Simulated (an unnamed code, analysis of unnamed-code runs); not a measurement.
# Preparing CaZnF4 (I4_1/a) as a host crystal, part 2 of 3

Aim: the runs on the perfect crystal CaZnF4 (I4_1/a) that a defect calculation needs first.

unnamed code; plane-wave PAW DFT, LDA; relaxation of the host's cell and atoms (the session's first sound run).

So far: The starting structure; Host cell relaxation; Primitive cell on a dense mesh.

### 4. Self-consistent run

This step: plane-wave PAW DFT, LDA; single point of the defect-free supercell, a test of its k-points (unnamed code).

System of this step: CaZnF4 (I4_1/a). The cell holds 48 atoms: 8 Ca, 8 Zn and 32 F. Its edges and angles: a = 7.290 Å, b = 7.290 Å, c = 10.740 Å, α = 90.0°, β = 90.0°, γ = 90.0°.

Input file pristine.sampling/input.yaml:

```yaml
crystal:
  lattice:
    - [5.154590531, 5.154590531, 0.0]
    - [-5.154590531, 5.154590531, 0.0]
    - [0.0, 0.0, 10.7402745465]
  atoms:
    - { symbol: Ca, position: [0.25, 0.25, 0.25] }
    - { symbol: Ca, position: [0.25, 0.75, 0.75] }
    - { symbol: Ca, position: [0.75, 0.25, 0.75] }
    - { symbol: Ca, position: [0.75, 0.75, 0.25] }
    - { symbol: Ca, position: [0.0, 0.0, 0.0] }
    - { symbol: Ca, position: [0.0, 0.5, 0.5] }
    - { symbol: Ca, position: [0.5, 0.0, 0.5] }
    - { symbol: Ca, position: [0.5, 0.5, 0.0] }
    - { symbol: Zn, position: [0.25, 0.25, 0.75] }
    - { symbol: Zn, position: [0.25, 0.75, 0.25] }
    - { symbol: Zn, position: [0.75, 0.25, 0.25] }
    - { symbol: Zn, position: [0.75, 0.75, 0.75] }
    - { symbol: Zn, position: [0.0, 0.0, 0.5] }
    - { symbol: Zn, position: [0.0, 0.5, 0.0] }
    - { symbol: Zn, position: [0.5, 0.0, 0.0] }
    - { symbol: Zn, position: [0.5, 0.5, 0.5] }
    - { symbol: F, position: [0.4707113079, 0.2128416103, 0.6584924318] }
    - { symbol: F, position: [0.4707113079, 0.7128416103, 0.1584924318] }
    - { symbol: F, position: [0.9707113079, 0.2128416103, 0.1584924318] }
    - { symbol: F, position: [0.9707113079, 0.7128416103, 0.6584924318] }
    - { symbol: F, position: [0.0371583897, 0.2207113079, 0.4084924318] }
    - { symbol: F, position: [0.0371583897, 0.7207113079, 0.9084924318] }
    - { symbol: F, position: [0.5371583897, 0.2207113079, 0.9084924318] }
    - { symbol: F, position: [0.5371583897, 0.7207113079, 0.4084924318] }
    - { symbol: F, position: [0.4628416103, 0.2792886921, 0.4084924318] }
    - { symbol: F, position: [0.4628416103, 0.7792886921, 0.9084924318] }
    - { symbol: F, position: [0.9628416103, 0.2792886921, 0.9084924318] }
    - { symbol: F, position: [0.9628416103, 0.7792886921, 0.4084924318] }
    - { symbol: F, position: [0.0292886921, 0.2871583897, 0.6584924318] }
    - { symbol: F, position: [0.0292886921, 0.7871583897, 0.1584924318] }
    - { symbol: F, position: [0.5292886921, 0.2871583897, 0.1584924318] }
    - { symbol: F, position: [0.5292886921, 0.7871583897, 0.6584924318] }
    - { symbol: F, position: [0.2207113079, 0.4628416103, 0.0915075682] }
    - { symbol: F, position: [0.2207113079, 0.9628416103, 0.5915075682] }
    - { symbol: F, position: [0.7207113079, 0.4628416103, 0.5915075682] }
    - { symbol: F, position: [0.7207113079, 0.9628416103, 0.0915075682] }
    - { symbol: F, position: [0.2871583897, 0.4707113079, 0.8415075682] }
    - { symbol: F, position: [0.2871583897, 0.9707113079, 0.3415075682] }
    - { symbol: F, position: [0.7871583897, 0.4707113079, 0.3415075682] }
    - { symbol: F, position: [0.7871583897, 0.9707113079, 0.8415075682] }
    - { symbol: F, position: [0.2128416103, 0.0292886921, 0.8415075682] }
    - { symbol: F, position: [0.2128416103, 0.5292886921, 0.3415075682] }
    - { symbol: F, position: [0.7128416103, 0.0292886921, 0.3415075682] }
    - { symbol: F, position: [0.7128416103, 0.5292886921, 0.8415075682] }
    - { symbol: F, position: [0.2792886921, 0.0371583897, 0.0915075682] }
    - { symbol: F, position: [0.2792886921, 0.5371583897, 0.5915075682] }
    - { symbol: F, position: [0.7792886921, 0.0371583897, 0.5915075682] }
    - { symbol: F, position: [0.7792886921, 0.5371583897, 0.0915075682] }
basis:
  ecutwfc: 420
  xc_grid: 2
hamiltonian:
  xc: lda
kpoints:
  mp_grid: { grid: [1, 1, 1] }
scf:
  occupations: { method: fermi_dirac, width: 0.01 }
  max_iter: 80
```

The run is started by

```sh
$ dft run input.yaml --threads 4 --pin off --max-ram 7536MiB --backend cpu --events-out ev --progress --plain --runs-dir out
```

Numbers of over 12 decimals in the logs are rounded to 6 here.

Output:

```text
[...]
Crystal: 48 atoms, lattice volume = 570.734 Å³
Basis set: ecut = 420 eV, 11163 PW (Γ), exchange–correlation on 100×100×144 points (8 copies of the dense FFT grid, shifted against one another)
Bands: 248, of which v1, the nominal top of the filled ones, is band 200 counted from 1 (199 counted from 0)
Symmetry: 32 space group operations
[...]
k-points: 1
[...]
SCF iter   1: F=—  HF=-65614.088987 eV  |F-HF|=—  |Δ(HF+E_count)|=         —  Δρ=2.21e-2  dr2=1.91e0  ethr=1.77e-3  ⟨swp⟩=7.0  Hψ=1073  notcnv=0  defer=11
[...]
SCF iter   8: F=-65613.519085 eV  HF=-65613.519085 eV  |F-HF|=1.21e-8  |Δ(HF+E_count)|=   5.04e-7  Δρ=2.54e-6  dr2=4.91e-8  ethr=1.43e-10  ⟨swp⟩=2.0  Hψ=436  notcnv=0
SCF 1 converged in 8 iterations: F = -65613.519085 eV  dr2 = 4.91e-8
[...]
SCF converged after 8 iterations
Free energy (F): -65613.519085 eV
[...]
Internal energy: -65613.519085 eV  (E = F + TS)
E sigma→0 (E₀):  -65613.519085 eV
Fermi energy:    6.205928 eV
[...]
```

The job ended after 1.9 s (4 threads of Intel Xeon Platinum 8488C (Sapphire Rapids), shared host; peak memory 0.81 GiB).

This step gave:

```yaml
energy_over_dense_mesh: 0.002905 eV/atom
```

### 5. Defect free supercell relaxed from its symmetric sites

This cell, the one that will hold the defects, is built from the relaxed host. Its coarser k-points can move the atoms a little, so it is relaxed from the symmetric sites, as the reference for the test of stability.

This step: plane-wave PAW DFT, LDA; relaxation of the defect-free supercell from its symmetric sites (unnamed code).

pristine.symmetric/input.yaml, as its differences from pristine.sampling/input.yaml of step 4:

```diff
@@ -64 +64,12 @@
   max_iter: 80
+output:
+  forces: true
+relax:
+  f_tol: 0.01
+  max_steps: 60
+  escape_saddle: false
+checkpoint:
+  write: "../pristine.symmetric.run"
+  compress: false
+  write_wavefunctions: false
+  write_every: 100000
```

Output:

```text
[...]
Crystal: 48 atoms, lattice volume = 570.734 Å³
Basis set: ecut = 420 eV, 11163 PW (Γ), exchange–correlation on 100×100×144 points (8 copies of the dense FFT grid, shifted against one another)
Bands: 248, of which v1, the nominal top of the filled ones, is band 200 counted from 1 (199 counted from 0)
Symmetry: 32 space group operations
[...]
k-points: 1
[...]
SCF iter   1: F=—  HF=-65614.088987 eV  |F-HF|=—  |Δ(HF+E_count)|=         —  Δρ=2.21e-2  dr2=1.91e0  ethr=1.77e-3  ⟨swp⟩=7.0  Hψ=1073  notcnv=0  defer=11
[...]
SCF iter   7: F=-65613.519085 eV  HF=-65613.519084 eV  |F-HF|=4.60e-7  |Δ(HF+E_count)|=   4.32e-6  Δρ=1.01e-5  dr2=7.86e-7  ethr=6.25e-10  ⟨swp⟩=4.0  Hψ=788  notcnv=0
SCF 1 converged in 7 iterations: F = -65613.519085 eV  dr2 = 7.86e-7
[...]
relax step   1: F+E_penalty+E_count = -65613.51908464 eV  Δ(F+E_penalty+E_count) = +0.000e0 eV  max|allowed force component| = 1.247e-2 eV/Å  Δτ_max = 0.0000 Å  (7 SCF iters, dr2 threshold 2.50e-6 eV, accepted)
[...]
relax step   2: F+E_penalty+E_count = -65613.52035721 eV  Δ(F+E_penalty+E_count) = -1.273e-3 eV  max|allowed force component| = 1.140e-2 eV/Å  Δτ_max = 0.0033 Å  (5 SCF iters, accepted)
SCF iter   1: F=—  HF=-65613.523024 eV  |F-HF|=—  |Δ(HF+E_count)|=         —  Δρ=1.15e-3  dr2=2.36e-3  ethr=5.70e-6  ⟨swp⟩=5.0  Hψ=508  notcnv=0  defer=41
[...]
SCF iter   6: F=-65613.521445 eV  HF=-65613.521445 eV  |F-HF|=7.16e-9  |Δ(HF+E_count)|=   1.01e-7  Δρ=2.97e-6  dr2=6.05e-8  ethr=2.50e-11  ⟨swp⟩=2.0  Hψ=794  notcnv=0
SCF 3 converged in 6 iterations: F = -65613.521445 eV  dr2 = 6.05e-8
relax step   3: F+E_penalty+E_count = -65613.52144512 eV  Δ(F+E_penalty+E_count) = -1.088e-3 eV  max|allowed force component| = 5.215e-3 eV/Å  Δτ_max = 0.0076 Å  (6 SCF iters, accepted)
SCF converged after 6 iterations
Free energy (F): -65613.521445 eV
[...]
Internal energy: -65613.521445 eV  (E = F + TS)
E sigma→0 (E₀):  -65613.521445 eV
Fermi energy:    6.205900 eV
[...]
--- Forces (eV/Å), atoms counted from 1 ---
  atom   1  Ca    -0.00000000    -0.00000000    -0.00000000
  atom   2  Ca    -0.00000000     0.00000000    -0.00000000
  atom   3  Ca    -0.00000000    -0.00000000    -0.00000000
  atom   4  Ca    -0.00000000     0.00000000     0.00000000
  atom   5  Ca    -0.00000000     0.00000000    -0.00000000
  atom   6  Ca    -0.00000000     0.00000000    -0.00000000
  atom   7  Ca    -0.00000000    -0.00000000    -0.00000000
  atom   8  Ca    -0.00000000    -0.00000000    -0.00000000
  atom   9  Zn     0.00000000    -0.00000000    -0.00000000
  atom  10  Zn    -0.00000000    -0.00000000    -0.00000000
  atom  11  Zn    -0.00000000    -0.00000000    -0.00000000
  atom  12  Zn     0.00000000    -0.00000000     0.00000000
  atom  13  Zn    -0.00000000    -0.00000000    -0.00000000
  atom  14  Zn    -0.00000000    -0.00000000     0.00000000
  atom  15  Zn    -0.00000000    -0.00000000    -0.00000000
  atom  16  Zn     0.00000000    -0.00000000     0.00000000
  atom  17  F     -0.00521506    -0.00372818     0.00301424
  atom  18  F     -0.00521506    -0.00372818     0.00301424
  atom  19  F     -0.00521506    -0.00372818     0.00301424
  atom  20  F     -0.00521506    -0.00372818     0.00301424
  atom  21  F      0.00372818    -0.00521506     0.00301424
  atom  22  F      0.00372818    -0.00521506     0.00301424
  atom  23  F      0.00372818    -0.00521506     0.00301424
  atom  24  F      0.00372818    -0.00521506     0.00301424
  atom  25  F     -0.00372818     0.00521506     0.00301424
  atom  26  F     -0.00372818     0.00521506     0.00301424
  atom  27  F     -0.00372818     0.00521506     0.00301424
  atom  28  F     -0.00372818     0.00521506     0.00301424
  atom  29  F      0.00521506     0.00372818     0.00301424
  atom  30  F      0.00521506     0.00372818     0.00301424
  atom  31  F      0.00521506     0.00372818     0.00301424
  atom  32  F      0.00521506     0.00372818     0.00301424
  atom  33  F     -0.00521506    -0.00372818    -0.00301424
  atom  34  F     -0.00521506    -0.00372818    -0.00301424
  atom  35  F     -0.00521506    -0.00372818    -0.00301424
  atom  36  F     -0.00521506    -0.00372818    -0.00301424
  atom  37  F      0.00372818    -0.00521506    -0.00301424
  atom  38  F      0.00372818    -0.00521506    -0.00301424
  atom  39  F      0.00372818    -0.00521506    -0.00301424
  atom  40  F      0.00372818    -0.00521506    -0.00301424
  atom  41  F     -0.00372818     0.00521506    -0.00301424
  atom  42  F     -0.00372818     0.00521506    -0.00301424
  atom  43  F     -0.00372818     0.00521506    -0.00301424
  atom  44  F     -0.00372818     0.00521506    -0.00301424
  atom  45  F      0.00521506     0.00372818    -0.00301424
  atom  46  F      0.00521506     0.00372818    -0.00301424
  atom  47  F      0.00521506     0.00372818    -0.00301424
  atom  48  F      0.00521506     0.00372818    -0.00301424
  max |Σ_I F_I| component: 1.13e-17 eV/Å
--- Relaxed structure (3 steps of the walk, 3 accepted, 0 SCFs on fresh bases) ---
  F+E_penalty+E_count = -65613.52144512 eV   max|allowed force component| = 5.215e-3 eV/Å
  atoms:
    - { symbol: Ca, position: [0.25, 0.25, 0.25] }
    - { symbol: Ca, position: [0.25, 0.75, 0.75] }
    - { symbol: Ca, position: [0.75, 0.25, 0.75] }
    - { symbol: Ca, position: [0.75, 0.75, 0.25] }
    - { symbol: Ca, position: [0, 0, 0] }
    - { symbol: Ca, position: [0.0, 0.5, 0.5] }
    - { symbol: Ca, position: [0.5, 0.0, 0.5] }
    - { symbol: Ca, position: [0.5, 0.5, 0] }
    - { symbol: Zn, position: [0.25, 0.25, 0.75] }
    - { symbol: Zn, position: [0.25, 0.75, 0.25] }
    - { symbol: Zn, position: [0.75, 0.25, 0.25] }
    - { symbol: Zn, position: [0.75, 0.75, 0.75] }
    - { symbol: Zn, position: [0, 0, 0.5] }
    - { symbol: Zn, position: [0.0, 0.5, 0] }
    - { symbol: Zn, position: [0.5, 0.0, 0] }
    - { symbol: Zn, position: [0.5, 0.5, 0.5] }
    - { symbol: F, position: [0.471015, 0.214213, 0.658151] }
    - { symbol: F, position: [0.471015, 0.714213, 0.158151] }
    - { symbol: F, position: [0.971015, 0.214213, 0.158151] }
    - { symbol: F, position: [0.971015, 0.714213, 0.658151] }
    - { symbol: F, position: [0.035787, 0.221015, 0.408151] }
    - { symbol: F, position: [0.035787, 0.721015, 0.908151] }
    - { symbol: F, position: [0.535787, 0.221015, 0.908151] }
    - { symbol: F, position: [0.535787, 0.721015, 0.408151] }
    - { symbol: F, position: [0.464213, 0.278985, 0.408151] }
    - { symbol: F, position: [0.464213, 0.778985, 0.908151] }
    - { symbol: F, position: [0.964213, 0.278985, 0.908151] }
    - { symbol: F, position: [0.964213, 0.778985, 0.408151] }
    - { symbol: F, position: [0.028985, 0.285787, 0.658151] }
    - { symbol: F, position: [0.028985, 0.785787, 0.158151] }
    - { symbol: F, position: [0.528985, 0.285787, 0.158151] }
    - { symbol: F, position: [0.528985, 0.785787, 0.658151] }
    - { symbol: F, position: [0.221015, 0.464213, 0.091849] }
    - { symbol: F, position: [0.221015, 0.964213, 0.591849] }
    - { symbol: F, position: [0.721015, 0.464213, 0.591849] }
    - { symbol: F, position: [0.721015, 0.964213, 0.091849] }
    - { symbol: F, position: [0.285787, 0.471015, 0.841849] }
    - { symbol: F, position: [0.285787, 0.971015, 0.341849] }
    - { symbol: F, position: [0.785787, 0.471015, 0.341849] }
    - { symbol: F, position: [0.785787, 0.971015, 0.841849] }
    - { symbol: F, position: [0.214213, 0.028985, 0.841849] }
    - { symbol: F, position: [0.214213, 0.528985, 0.341849] }
    - { symbol: F, position: [0.714213, 0.028985, 0.341849] }
    - { symbol: F, position: [0.714213, 0.528985, 0.841849] }
    - { symbol: F, position: [0.278985, 0.035787, 0.091849] }
    - { symbol: F, position: [0.278985, 0.535787, 0.591849] }
    - { symbol: F, position: [0.778985, 0.035787, 0.591849] }
    - { symbol: F, position: [0.778985, 0.535787, 0.091849] }
```

Elapsed: 4.9 s, on 4 threads; peak memory 0.84 GiB; 16 s of CPU time.

The steps of the relaxation:

| step | energy less that of the first step (eV) | largest force component (eV/Å) |
| --- | --- | --- |
| 1 | 0.0000 | 0.0125 |
| 2 | -0.0013 | 0.0114 |
| 3 | -0.0024 | 0.0052 |

The run keeps the 32 symmetry operations that it works with, so distortions that break them were not tested.

The atoms that moved most (Å):

| atom | dx | dy | dz | length |
| --- | --- | --- | --- | --- |
| F36 | -0.006 | 0.009 | 0.004 | 0.011 |
| F20 | -0.006 | 0.009 | -0.004 | 0.011 |
| F44 | 0.009 | 0.006 | 0.004 | 0.011 |
| F38 | -0.009 | -0.006 | 0.004 | 0.011 |
| F27 | 0.009 | 0.006 | -0.004 | 0.011 |
| F17 | -0.006 | 0.009 | -0.004 | 0.011 |
| F18 | -0.006 | 0.009 | -0.004 | 0.011 |
| F35 | -0.006 | 0.009 | 0.004 | 0.011 |

First to last step the energy falls by 0.002 eV; the largest move, 0.011 Å, is that of F36 and 31 other atoms alike.

(Part 2 of 3 ends here.)

[Logs are printed without paths, hosts, clocks, repeated set-up lines and the standing remarks that a program may print on its own settings, such as how far it seeks lower states.]

[Hosts, paths, dates, database ids (printed as entryN), source tags and the programs' standing remarks are cut or masked in the printed files.]

[Runs of the host that timed out are not shown.]

[For some hosts the program warned that the k-mesh of the response run may be too coarse for force constants and the static dielectric constant; such warnings are not always shown.]
